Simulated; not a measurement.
Consider EuNi2As2, space group I4/mmm.

It takes space group I4/mmm (No. 139, tetragonal). Conventional cell: a = 4.087 Å, b = 4.087 Å, c = 10.127 Å, α = 90.00°, β = 90.00°, γ = 90.00°. Nearest to Eu lie 10 As at 3.20 to 3.69 Å and 8 Ni at 3.25 Å. Nearest to Ni lie 4 As at 2.35 Å and 4 Ni at 2.89 Å and 4 Eu at 3.25 Å. Nearest to As lie 4 Ni at 2.35 Å and 5 As at 2.74 to 3.71 Å and 5 Eu at 3.20 to 3.69 Å. Farther neighbours are not listed.

```cif
data_structure
_symmetry_space_group_name_H-M 'P 1'
_symmetry_Int_Tables_number 1
_cell_length_a 11.6604
_cell_length_b 10.1268
_cell_length_c 4.0874
_cell_angle_alpha 90.000
_cell_angle_beta 69.480
_cell_angle_gamma 29.718
_cell_volume 169.19
loop_
_atom_site_label
_atom_site_type_symbol
_atom_site_fract_x
_atom_site_fract_y
_atom_site_fract_z
_atom_site_occupancy
Eu1 Eu 0.00000 0.00000 0.00000 1
Eu2 Eu 0.50000 0.00000 0.00000 1
Ni3 Ni 0.00000 0.25000 0.50000 1
Ni4 Ni 0.50000 0.25000 0.50000 1
Ni5 Ni 0.50000 0.75000 0.50000 1
Ni6 Ni 0.00000 0.75000 0.50000 1
As7 As 0.00000 0.63540 0.00000 1
As8 As 0.50000 0.63540 0.00000 1
As9 As 0.00000 0.36460 0.00000 1
As10 As 0.50000 0.36460 0.00000 1
```

Level of theory: PBE with U = 6 eV on Eu f; plane-wave spin-polarised DFT, collinear, PAW, self-consistent single point; PAW set soft_1. Settings: cutoff 420 eV, 5×10×10 k-mesh, Fermi-Dirac occupations, smearing width 0.05 eV, search for lower states off, initial order antiferro q=(1/2,1/2,1/2) +-+--+, supercell matrix ([2, 0, 0], [1, 1, 0], [1, 0, 1]), start orbitals atoms, PAW set soft 1, starting moments 7 -7 1 -1 -1 1 0 0 0 0 μB. Functional: PBE with U = 6 eV on Eu f. The cell is a computed entry of a database, at its computed volume; whether it is the phase that this substance takes at low temperature was not checked, so the results belong to this structure alone. The program's own search for lower states was off in the run that this rests on. The 4f shell is half filled, so it carries no orbital moment to first order.

**Question.** What does the calculation give for the site moment?

By Hund's rule a half-filled 4f shell holds seven parallel spins, so Eu carries about 7 μB. Opposed moments of equal size cancel, so the cell has no net moment. Symmetry leaves 3 kinds of site among the 10 atoms, and equivalent atoms carry values of equal size. Of the site moment by atom, the largest in size is 6.89 μB, on Eu1.

Site moment by atom:

| atom | site moment (μB) |
| --- | --- |
| Eu1 | 6.89 |
| Eu2 | -6.89 |
| Ni3 | 0.00 |
| Ni4 | 0.00 |
| Ni5 | 0.00 |
| Ni6 | 0.00 |
| As7 | 0.01 |
| As8 | -0.01 |
| As9 | 0.01 |
| As10 | -0.01 |

Run time: 92 s on 4 threads of Arm Neoverse V1, shared host (SCF, PBE+U, spin-polarised, EuNi2As2, 10 atoms, k-mesh 5×10×10, cutoff 420 eV).

[Logs and program files are shortened in this print: banners, set-up blocks, solver, clock and traceback lines can be left out without a mark of their own.]

[Logs are printed without paths, hosts, clocks, repeated set-up lines and the standing remarks that a program may print on its own settings, such as how far it seeks lower states.]

[Hosts, paths, dates, database ids (printed as entryN), source tags and the programs' standing remarks are cut or masked in the printed files.]

[Where a cell is said to come from a database of computed structures, the database is the Materials Project.]
